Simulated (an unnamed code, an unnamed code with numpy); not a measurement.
## BeSe: Seebeck coefficient, 900 K against p-type doping, fitted and tested on a withheld row

The database entry behind the starting cell differs from later determinations by our own check (about 1.3 % short), so it need not match the best structure at ambient conditions.

System: BeSe, 1 Be and 1 Se in the cell, space group F-43m. Cell as run: a = 3.594, b = 3.594, c = 3.594 Å, angles 60.0, 60.0, 60.0°, 2 atoms. From the study “Carriers in BeSe”.

Method: DFT LDA, scalar-relativistic, plane waves, norm-conserving pseudopotentials (unnamed code). Settings shared by all rows: cutoff 1197.3 eV. The valence top is 3-fold degenerate, so holes have several branches whose masses depend on direction. Spin–orbit coupling, left out here, would split a branch off, which lowers the hole density of states and the p-type Seebeck coefficient. Semilocal functionals usually give gaps that are too small, and light masses that are too light along with them. Spin–orbit coupling is left out, which can shift and split bands of the heavier elements.

Boltzmann transport in rigid bands with a constant relaxation time, without phonon drag. Mean of the diagonal.

The table, with one value held back:

| p-type doping (cm⁻³) | Seebeck coefficient, 900 K (μV/K) |
| --- | --- |
| 1.000e17 | ? |
| 1.000e18 | 711.4 |
| 3.000e18 | 616.7 |
| 1.000e19 | 513.1 |
| 3.000e19 | 418.8 |
| 1.000e20 | 316.2 |
| 3.000e20 | 224.8 |
| 1.000e21 | 133.8 |

**Question.** What Seebeck coefficient, 900 K should the row at p-type doping = 1.000e17 cm⁻³ hold? Fit a suitable law to the other rows.

**Law.** For a non-degenerate semiconductor the Seebeck coefficient moves by (k/e) ln 10 = 198 μV/K for each decade of carriers, a straight line in log10 n. Only rows with |S| over 200 μV/K (a picked bound, near the onset of degeneracy) and past any maximum of |S| are used. In symbols, S = c0 + c1 log10 n, with Seebeck coefficient, 900 K in μV/K.

**Fit.** Least squares on 6 rows: the means are 19.2385 for log10 n and 466.833 for the value; the sums about the means are Sxx = 4.34129 and Sxy = -853.975. So c1 = Sxy/Sxx = -196.71 and c0 = 466.833 − c1 × 19.2385 = 4251.24.

| p-type doping (cm⁻³) | log10 n | computed | fit | computed − fit |
| --- | --- | --- | --- | --- |
| 1.000e18 | 18 | 711.4 | 710.46 | 0.94 |
| 3.000e18 | 18.477 | 616.7 | 616.63 | 0.07 |
| 1.000e19 | 19 | 513.1 | 513.75 | -0.65 |
| 3.000e19 | 19.477 | 418.8 | 419.92 | -1.12 |
| 1.000e20 | 20 | 316.2 | 317.04 | -0.84 |
| 3.000e20 | 20.477 | 224.8 | 223.21 | 1.59 |

The slope is -197 μV/K a decade, 99 % of the non-degenerate 198.

**Prediction.** At p-type doping = 1.000e17 cm⁻³, log10 n = 17, so the law predicts 907.17 μV/K. The computed value is 909.8 μV/K, 2.63 above the prediction (0.3 % of it). The row lies beyond the fitted rows, so this is an extrapolation. The miss is 2.7 times the rms residual of the fit, 0.98.

Wall times in the study that this comes from, which may hold more runs than are used here (unnamed code, LDA, BeSe, 2 atoms, cutoff 1197.3 eV), all on 4 threads of Intel Xeon at 2.50GHz (Skylake/Cascade Lake), shared host:

| run | k-mesh | dense mesh | runs | wall time |
| --- | --- | --- | --- | --- |
| SCF | 6×6×6 | – | 1 | 3 s |
| cell relaxation | 10×10×10 | – | 2 | 12 to 26 s each |
| SCF, dense-mesh levels and bands, from a saved state | 10×10×10 | 16×16×16 | 1 | 18 s |
| SCF and states at listed k-points, from a saved state | 10×10×10 | – | 1 | 15 s |

Each time is that of one step. Some steps read the files of earlier runs, which need not all be listed here.

[Hosts, paths, dates, database ids (printed as entryN), source tags and the programs' standing remarks are cut or masked in the printed files.]
